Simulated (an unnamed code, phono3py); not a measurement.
# CaF2 (Fluorite, Fm-3m): thermal conductivity with phono3py, part 4 of 5

Aim: with force constants in hand, see how mesh, solver, isotopes and boundaries change the conductivity of CaF2 (Fluorite).

Measurements to reproduce:
- thermal conductivity 9.76 W/m/K near room temperature (given in “Predicting the lattice thermal conductivity of solids by solving the Boltzmann transport equation: AFLOW - AAPL an automated, accurate and efficient framework”, 2017, arXiv:1611.05481)

The unnamed code and phono3py 4.10.0; DFT r2SCAN, scalar-relativistic, plane waves, PAW (the session's first sound run).

So far, κ at 300 K (W/m/K): step 3 (relaxation-time solution) 11.5; step 12 (boundary mean free path 1 micrometre) 11.1; step 13 (boundary mean free path 10 micrometre) 11.5; step 14 (q-mesh of the transport sums 15×15×15, solver LBTE) 11.6; step 15 (solver RTA with coherences (SMM19)) 12.1.

### 16. Gaussian smearing, third order supercell 3×3×3, supercell 6×6×6

Level of this step: DFT r2SCAN, scalar-relativistic, plane waves, PAW; phono3py on the unnamed code's force constants (phono3py).

A Gaussian replaces the tetrahedron method for energy conservation; its width must match the mesh.

File phono3py.yaml:

```yaml
phono3py:
  version: "4.10.0"
  frequency_unit_conversion_factor: 15.633302
  symmetry_tolerance: 1.00000e-05

physical_unit:
  atomic_mass: "AMU"
  length: "angstrom"

space_group:
  type: "Fm-3m"
  number: 225
  Hall_symbol: "-F 4 2 3"

primitive_matrix:
- [  1.000000000000000,  0.000000000000000,  0.000000000000000 ]
- [  0.000000000000000,  1.000000000000000,  0.000000000000000 ]
- [  0.000000000000000,  0.000000000000000,  1.000000000000000 ]

supercell_matrix:
- [   3,   0,   0 ]
- [   0,   3,   0 ]
- [   0,   0,   3 ]

# [primitive_cell block left out]
unit_cell:
  lattice:
  - [     0.000000000000000,     2.719574163500000,     2.719574163500000 ] # a
  - [     2.719574163500000,     0.000000000000000,     2.719574163500000 ] # b
  - [     2.719574163500000,     2.719574163500000,     0.000000000000000 ] # c
  points:
  - symbol: Ca # 1
    coordinates: [  0.000000000000000,  0.000000000000000,  0.000000000000000 ]
    mass: 40.078000
    reduced_to: 1
  - symbol: F # 2
    coordinates: [  0.250000000000000,  0.250000000000000,  0.250000000000000 ]
    mass: 18.998403
    reduced_to: 2
  - symbol: F # 3
    coordinates: [  0.750000000000000,  0.750000000000000,  0.750000000000000 ]
    mass: 18.998403
    reduced_to: 3

# [supercell block left out]
phonon_supercell_matrix:
- [   6,   0,   0 ]
- [   0,   6,   0 ]
- [   0,   0,   6 ]

# [phonon_primitive_cell block left out]
# [phonon_supercell block left out]
nac:
  born_effective_charge:
  - # 1 (Ca)
    - [  2.345434531981800,  0.000000000000000,  0.000000000000000 ]
    - [  0.000000000000000,  2.345434531981800,  0.000000000000000 ]
    - [  0.000000000000000,  0.000000000000000,  2.345434531981800 ]
  - # 2 (F)
    - [ -1.172717265990900,  0.000000000000000,  0.000000000000000 ]
    - [  0.000000000000000, -1.172717265990900,  0.000000000000000 ]
    - [  0.000000000000000,  0.000000000000000, -1.172717265990900 ]
  - # 3 (F)
    - [ -1.172717265990900,  0.000000000000000,  0.000000000000000 ]
    - [  0.000000000000000, -1.172717265990900,  0.000000000000000 ]
    - [  0.000000000000000,  0.000000000000000, -1.172717265990900 ]
  dielectric_constant:
    - [  2.191623522200956,  0.000000000000000,  0.000000000000000 ]
    - [  0.000000000000000,  2.191623522200956,  0.000000000000000 ]
    - [  0.000000000000000,  0.000000000000000,  2.191623522200956 ]
  unit_conversion_factor: 14.399645
```

The run is started by

```console
> phono3py phono3py.yaml --mesh 19 19 19 --br --isotope --sigma 0.05 --ts 100 300 600
```

The log of the run:

```text
[banner, memory and clock lines left out]
Rust backend (phonors) using rayon (8 threads).
Running in phono3py.load mode.
Spglib version 2.8.0
----------------------------- General settings -----------------------------
Run mode: conductivity-RTA
HDF5 data compression filter: gzip
Crystal structure was read from "phono3py.yaml".
Supercell (dim): [3 3 3]
Phonon supercell (dim-fc2): [6 6 6]
Primitive matrix:
  [1. 0. 0.]
  [0. 1. 0.]
  [0. 0. 1.]
Spacegroup: Fm-3m (225)
Use -v option to watch primitive cell, unit cell, and supercell structures.
NAC parameters were read from "phono3py.yaml".
fc3 was read from "fc3.hdf5".
fc2 was read from "fc2.hdf5".
----------------------------- Force constants ------------------------------
Max drift of fc3: -0.00050000 (yxz) -0.00050000 (yxz) -0.00050000 (yzx)
Max drift of fc2: 0.00250000 (xx) 0.00250000 (xx)
--------------------------- Calculation settings ---------------------------
Non-analytical term correction (NAC): True
NAC unit conversion factor:  14.39964
BZ integration: Smearing=0.05
Temperature:  100.0  300.0  600.0
Cutoff frequency: 0.01
Mesh sampling: [ 19 19 19 ]
Generating grid system ... [ 19 19 19 ]
fc3-r2q-transformation over three atoms: True
========================== Warning ==========================
 Phonon frequency of band index 1 at Gamma is calculated to be 0.101635.
 But this frequency is forced to be zero.
========================== Warning ==========================
 Phonon frequency of band index 2 at Gamma is calculated to be 0.101635.
 But this frequency is forced to be zero.
========================== Warning ==========================
 Phonon frequency of band index 3 at Gamma is calculated to be 0.101635.
 But this frequency is forced to be zero.
--------------------------- Phonon calculations ----------------------------
  PRB 50, 13035(R) (1994), PRB 55, 10355 (1997)
  G-cutoff distance: 1.21, Number of G-points: 307, Lambda: 0.19
Running harmonic phonon calculations...
-------------------- Lattice thermal conductivity (RTA) --------------------
Running heat capacity calculations...
Running velocity calculations...
Running isotope scattering calculations sigma=0.05...
======================= Grid point 0 (1/220) =======================
q-point: ( 0.00  0.00  0.00)
Boundary mean free path (millimeter): 1000.000
Mass variance parameters: 2.98e-04 0.00e+00 0.00e+00
Number of triplets: 220
Frequency     group velocity (x, y, z)     |gv|
   0.102   (   0.000    0.000    0.000)    0.000
   0.102   (   0.000    0.000    0.000)    0.000
   0.102   (   0.000    0.000    0.000)    0.000
   7.857   (   0.000    0.000    0.000)    0.000
   7.857   (   0.000    0.000    0.000)    0.000
   7.857   (   0.000    0.000    0.000)    0.000
   9.830   (   0.000    0.000    0.000)    0.000
   9.830   (   0.000    0.000    0.000)    0.000
   9.830   (   0.000    0.000    0.000)    0.000
======================= Grid point 1 (2/220) =======================
q-point: ( 0.05  0.00  0.00)
Boundary mean free path (millimeter): 1000.000
Mass variance parameters: 2.98e-04 0.00e+00 0.00e+00
Number of triplets: 670
Frequency     group velocity (x, y, z)     |gv|
   0.683   ( -22.831   22.831   22.831)   39.545
   0.683   ( -22.831   22.831   22.831)   39.545
   1.093   ( -37.236   37.236   37.236)   64.495
   7.861   (  -0.289    0.289    0.289)    0.501
   7.861   (  -0.289    0.289    0.289)    0.501
   9.812   (   1.256   -1.256   -1.256)    2.175
   9.812   (   1.256   -1.256   -1.256)    2.175
[...]
[217 grid points left out]
======================= Grid point 1647 (220/220) =======================
q-point: (-0.26  0.47  0.21)
Boundary mean free path (millimeter): 1000.000
Mass variance parameters: 2.98e-04 0.00e+00 0.00e+00
Number of triplets: 1810
Frequency     group velocity (x, y, z)     |gv|
[...]
5.124   (  -9.030   -6.336    0.000)   11.031
   5.982   (   9.041    0.700   -0.000)    9.068
   7.686   (  -6.471   29.581   -0.000)   30.280
   7.886   (   1.049  -11.090    0.000)   11.139
   8.250   (   1.520   16.944   -0.000)   17.012
   8.543   (  -1.847  -33.307    0.000)   33.358
  10.629   (   2.117    2.595   -0.000)    3.349
  11.375   (   0.559   -2.038    0.000)    2.113
=================== End of collection of collisions ===================
----------- Thermal conductivity (W/m-k) for sigma=0.05 -----------
#  T(K)        xx         yy         zz         yz         xz         xy
  100.0      44.255     44.255     44.255     -0.000     -0.000      0.000
  300.0      11.605     11.605     11.605     -0.000     -0.000      0.000
  600.0       5.752      5.752      5.752     -0.000     -0.000      0.000

Thermal conductivity related properties and sigma 0.05
were written into "kappa-m191919-s0.05.hdf5".
Summary of calculation was written in "phono3py.yaml".
```

Elapsed: 79 s, on 8 threads of Arm Neoverse V1, shared host; peak memory 0.17 GiB; 9.7 min of CPU time.

Numbers from this step:

| Item | Value |
| --- | --- |
| κ at 300 K | 11.61 W/m/K |
| κ xx, yy, zz at 300 K | 11.61, 11.61, 11.61 W/m/K |

W/m/K. Kappa, by row:

```csv
T (K),xx,yy,zz,yz,xz,xy
100,44.25,44.25,44.25,0,0,0
300,11.61,11.61,11.61,0,0,0
600,5.752,5.752,5.752,0,0,0
```

With a width of 0.05 THz κ at 300 K is 11.6 W/(m K), +0.8 % from the tetrahedron value.

### 17. Gaussian smearing, third order supercell 3×3×3, supercell 6×6×6 (run 2)

A Gaussian replaces the tetrahedron method for energy conservation; its width must match the mesh.

phono3py.yaml is that of step 16.

The run is started by

```console
> phono3py phono3py.yaml --mesh 19 19 19 --br --isotope --sigma 1 --ts 100 300 600
```

The log of the run:

```text
[banner, memory and clock lines left out]
Rust backend (phonors) using rayon (8 threads).
Running in phono3py.load mode.
Spglib version 2.8.0
----------------------------- General settings -----------------------------
Run mode: conductivity-RTA
HDF5 data compression filter: gzip
Crystal structure was read from "phono3py.yaml".
Supercell (dim): [3 3 3]
Phonon supercell (dim-fc2): [6 6 6]
Primitive matrix:
  [1. 0. 0.]
  [0. 1. 0.]
  [0. 0. 1.]
Spacegroup: Fm-3m (225)
Use -v option to watch primitive cell, unit cell, and supercell structures.
[...]
10.629   (   2.117    2.595   -0.000)    3.349
  11.375   (   0.559   -2.038    0.000)    2.113
=================== End of collection of collisions ===================
----------- Thermal conductivity (W/m-k) for sigma=1.0 -----------
#  T(K)        xx         yy         zz         yz         xz         xy
  100.0      42.404     42.404     42.404     -0.000     -0.000      0.000
  300.0      10.844     10.844     10.844     -0.000     -0.000      0.000
  600.0       5.346      5.346      5.346     -0.000     -0.000      0.000

Thermal conductivity related properties and sigma 1.0
were written into "kappa-m191919-s1.hdf5".
Summary of calculation was written in "phono3py.yaml".
```

The job ended after 78 s (8 threads; peak memory 0.17 GiB; 9.6 min of CPU time).

This step gave:

```yaml
kappa_at_300_k: 10.84 W/m/K
kappa_xx_yy_zz_at_300_k: 10.84, 10.84, 10.84 W/m/K
```

W/m/K. Kappa, by row:

```csv
T (K),xx,yy,zz,yz,xz,xy
100,42.4,42.4,42.4,0,0,0
300,10.84,10.84,10.84,0,0,0
600,5.346,5.346,5.346,0,0,0
```

With a width of 1 THz κ at 300 K is 10.8 W/(m K), -5.9 % from the tetrahedron value; a width this large blurs energy conservation.

For the κ at 300 K, step 16 gave 11.6 W/m/K; this run, with sigma 1 THz, gives 10.8 W/m/K (-7 %).

### 18. Two-phonon phase space, third order supercell 3×3×3, supercell 6×6×6

The two-phonon density of states counts the channels open to a mode, without matrix elements.

phono3py.yaml is that of step 17.

The run is started by

```console
> phono3py phono3py.yaml --mesh 23 23 23 --jdos --gp 0 --num-freq-points 80
```

The log of the run:

```text
[banner, memory and clock lines left out]
Rust backend (phonors) using rayon (8 threads).
Running in phono3py.load mode.
Spglib version 2.8.0
----------------------------- General settings -----------------------------
Run mode: jdos
HDF5 data compression filter: gzip
Crystal structure was read from "phono3py.yaml".
Supercell (dim): [3 3 3]
Phonon supercell (dim-fc2): [6 6 6]
Primitive matrix:
  [1. 0. 0.]
  [0. 1. 0.]
  [0. 0. 1.]
Spacegroup: Fm-3m (225)
Use -v option to watch primitive cell, unit cell, and supercell structures.
NAC parameters were read from "phono3py.yaml".
fc3 was read from "fc3.hdf5".
fc2 was read from "fc2.hdf5".
----------------------------- Force constants ------------------------------
Max drift of fc3: -0.00050000 (yxz) -0.00050000 (yxz) -0.00050000 (yzx)
Max drift of fc2: 0.00250000 (xx) 0.00250000 (xx)
--------------------------- Calculation settings ---------------------------
Non-analytical term correction (NAC): True
NAC unit conversion factor:  14.39964
BZ integration: Tetrahedron-method
Cutoff frequency: 0.01
Number of frequency sampling points: 80
Mesh sampling: [ 23 23 23 ]
Generating grid system ... [ 23 23 23 ]
  PRB 50, 13035(R) (1994), PRB 55, 10355 (1997)
  G-cutoff distance: 1.21, Number of G-points: 307, Lambda: 0.19
--------------------------------- Joint DOS ---------------------------------
Running harmonic phonon calculations...
======================= Grid point 0 (1/1) =======================
q-point: ( 0.00  0.00  0.00)
Number of triplets: 364
Frequency
   0.102
   0.102
   0.102
   7.857
   7.857
   7.857
   9.830
   9.830
   9.830
Tetrahedron method is used.
Calculations at 80 frequency points are divided into 8 batches.
1/8: [ 1  2  3  4  5  6  7  8  9 10]
2/8: [11 12 13 14 15 16 17 18 19 20]
3/8: [21 22 23 24 25 26 27 28 29 30]
4/8: [31 32 33 34 35 36 37 38 39 40]
5/8: [41 42 43 44 45 46 47 48 49 50]
6/8: [51 52 53 54 55 56 57 58 59 60]
7/8: [61 62 63 64 65 66 67 68 69 70]
8/8: [71 72 73 74 75 76 77 78 79 80]
JDOS is written into "jdos-m232323-g0.dat".
```

The job ended after 5 s (8 threads; peak memory 0.2 GiB; 7.1 s of CPU time).

Table of joint density of states at Gamma by frequency; read off at these points:

```csv
frequency (THz),absorption class (1/THz),decay class (1/THz)
0.0,0,0
0.4,18.1,1.8e-4
0.7,12.7,0.00190
1.4,12.1,0.0129
1.8,13.7,0.0213
2.2,13.4,0.0329
3.3,12.0,0.0753
4.0,9.76,0.116
4.7,7.61,0.165
5.4,7.42,0.227
6.2,4.59,0.305
6.9,2.55,0.406
7.6,1.30,0.538
8.3,0.835,0.754
9.4,0.409,1.56
10.1,0.305,3.41
10.9,0.225,4.13
11.6,0.155,6.28
12.3,0.0932,6.61
13.0,0.0444,6.48
13.8,0,7.30
14.8,0,7.36
15.6,0,9.13
16.3,0,10.9
17.0,0,9.26
17.7,0,6.38
18.5,0,5.63
19.2,0,5.23
20.3,0,3.89
21.0,0,2.22
21.7,0,2.34
22.4,0,1.36
23.2,0,1.03
23.9,0,0.504
24.6,0,0.147
25.3,0,0.117
26.4,0,0.0855
27.1,0,0.0659
27.9,0,0.0427
28.6,0,0
```

The joint density of states at Gamma (absorption class) has its highest peak at 0.36 THz.

### 19. Without the dipole term, third order supercell 3×3×3, supercell 6×6×6

Dropping the dipole term tests how much its part of the interpolation matters for κ.

phono3py.yaml is that of step 18.

The run is started by

```console
> phono3py phono3py.yaml --mesh 19 19 19 --br --isotope --nonac --ts 100 300 600
```

The log of the run:

```text
Rust backend (phonors) using rayon (8 threads).
Running in phono3py.load mode.
Spglib version 2.8.0
----------------------------- General settings -----------------------------
Run mode: conductivity-RTA
HDF5 data compression filter: gzip
Crystal structure was read from "phono3py.yaml".
Supercell (dim): [3 3 3]
Phonon supercell (dim-fc2): [6 6 6]
Primitive matrix:
  [1. 0. 0.]
  [0. 1. 0.]
  [0. 0. 1.]
Spacegroup: Fm-3m (225)
Use -v option to watch primitive cell, unit cell, and supercell structures.
fc3 was read from "fc3.hdf5".
fc2 was read from "fc2.hdf5".
----------------------------- Force constants ------------------------------
Max drift of fc3: -0.00050000 (yxz) -0.00050000 (yxz) -0.00050000 (yzx)
Max drift of fc2: 0.00250000 (xx) 0.00250000 (xx)
--------------------------- Calculation settings ---------------------------
BZ integration: Tetrahedron-method
Temperature:  100.0  300.0  600.0
Cutoff frequency: 0.01
Mesh sampling: [ 19 19 19 ]
Generating grid system ... [ 19 19 19 ]
fc3-r2q-transformation over three atoms: True
========================== Warning ==========================
 Phonon frequency of band index 1 at Gamma is calculated to be 0.101635.
 But this frequency is forced to be zero.
=============================================================
========================== Warning ==========================
 Phonon frequency of band index 2 at Gamma is calculated to be 0.101635.
 But this frequency is forced to be zero.
=============================================================
========================== Warning ==========================
 Phonon frequency of band index 3 at Gamma is calculated to be 0.101635.
 But this frequency is forced to be zero.
=============================================================
--------------------------- Phonon calculations ----------------------------
Running harmonic phonon calculations...
-------------------- Lattice thermal conductivity (RTA) --------------------
Running heat capacity calculations...
Running velocity calculations...
Running isotope scattering calculations with tetrahedron method...
======================= Grid point 0 (1/220) =======================
q-point: ( 0.00  0.00  0.00)
Boundary mean free path (millimeter): 1000.000
Mass variance parameters: 2.98e-04 0.00e+00 0.00e+00
Number of triplets: 220
Frequency     group velocity (x, y, z)     |gv|
   0.102   (   0.000    0.000    0.000)    0.000
   0.102   (   0.000    0.000    0.000)    0.000
   0.102   (   0.000    0.000    0.000)    0.000
   7.857   (   0.000    0.000    0.000)    0.000
   7.857   (   0.000    0.000    0.000)    0.000
   7.857   (   0.000    0.000    0.000)    0.000
   9.830   (   0.000    0.000    0.000)    0.000
   9.830   (   0.000    0.000    0.000)    0.000
   9.830   (   0.000    0.000    0.000)    0.000
======================= Grid point 1 (2/220) =======================
q-point: ( 0.05  0.00  0.00)
Boundary mean free path (millimeter): 1000.000
Mass variance parameters: 2.98e-04 0.00e+00 0.00e+00
Number of triplets: 670
Frequency     group velocity (x, y, z)     |gv|
   0.689   ( -22.952   22.952   22.952)   39.753
   0.689   ( -22.952   22.952   22.952)   39.753
   1.090   ( -37.156   37.156   37.156)   64.356
   7.881   (  -1.405    1.405    1.405)    2.434
   7.881   (  -1.405    1.405    1.405)    2.434
   9.162   ( -74.421   74.421   74.421)  128.901
   9.813   (   1.212   -1.212   -1.212)    2.099
[...]
[217 grid points left out]
======================= Grid point 1647 (220/220) =======================
q-point: (-0.26  0.47  0.21)
Boundary mean free path (millimeter): 1000.000
Mass variance parameters: 2.98e-04 0.00e+00 0.00e+00
Number of triplets: 1810
Frequency     group velocity (x, y, z)     |gv|
[...]
5.139   (  -8.998   -6.070    0.000)   10.854
   6.016   (   8.757    1.152   -0.000)    8.832
   7.647   (  -6.682   30.338   -0.000)   31.065
   7.859   (   1.272  -15.079    0.000)   15.133
   8.272   (   1.555   20.172   -0.000)   20.232
   8.567   (  -1.033  -32.940    0.000)   32.956
  10.612   (   2.011    2.607   -0.000)    3.292
  11.350   (   0.473   -2.415    0.000)    2.461
=================== End of collection of collisions ===================
----------- Thermal conductivity (W/m-k) with tetrahedron method -----------
#  T(K)        xx         yy         zz         yz         xz         xy
  100.0      43.614     43.614     43.614     -0.000     -0.000      0.000
  300.0      11.696     11.696     11.696     -0.000     -0.000      0.000
  600.0       5.821      5.821      5.821     -0.000     -0.000      0.000

Thermal conductivity related properties were written into
"kappa-m191919.hdf5".
Summary of calculation was written in "phono3py.yaml".
```

Wall time 86 s (8 threads); peak memory 0.17 GiB.

Numbers from this step:

```yaml
kappa_at_300_k: 11.7 W/m/K
kappa_xx_yy_zz_at_300_k: 11.7, 11.7, 11.7 W/m/K
```

W/m/K. Kappa, by row:

```csv
T (K),xx,yy,zz,yz,xz,xy
100,43.61,43.61,43.61,0,0,0
300,11.7,11.7,11.7,0,0,0
600,5.821,5.821,5.821,0,0,0
```

κ at 300 K goes from 11.5 to 11.7 W/(m K). Only the interpolation between the solved wavevectors changes, and the fewer these are, the more it matters.

(Continued in part 5 of 5.)

[Logs are printed without paths, hosts, clocks, repeated set-up lines and the standing remarks that a program may print on its own settings, such as how far it seeks lower states.]

[Hosts, paths, dates, database ids (printed as entryN), source tags and the programs' standing remarks are cut or masked in the printed files.]

[A step with changed settings may run another functional than the one named; its input shows which.]
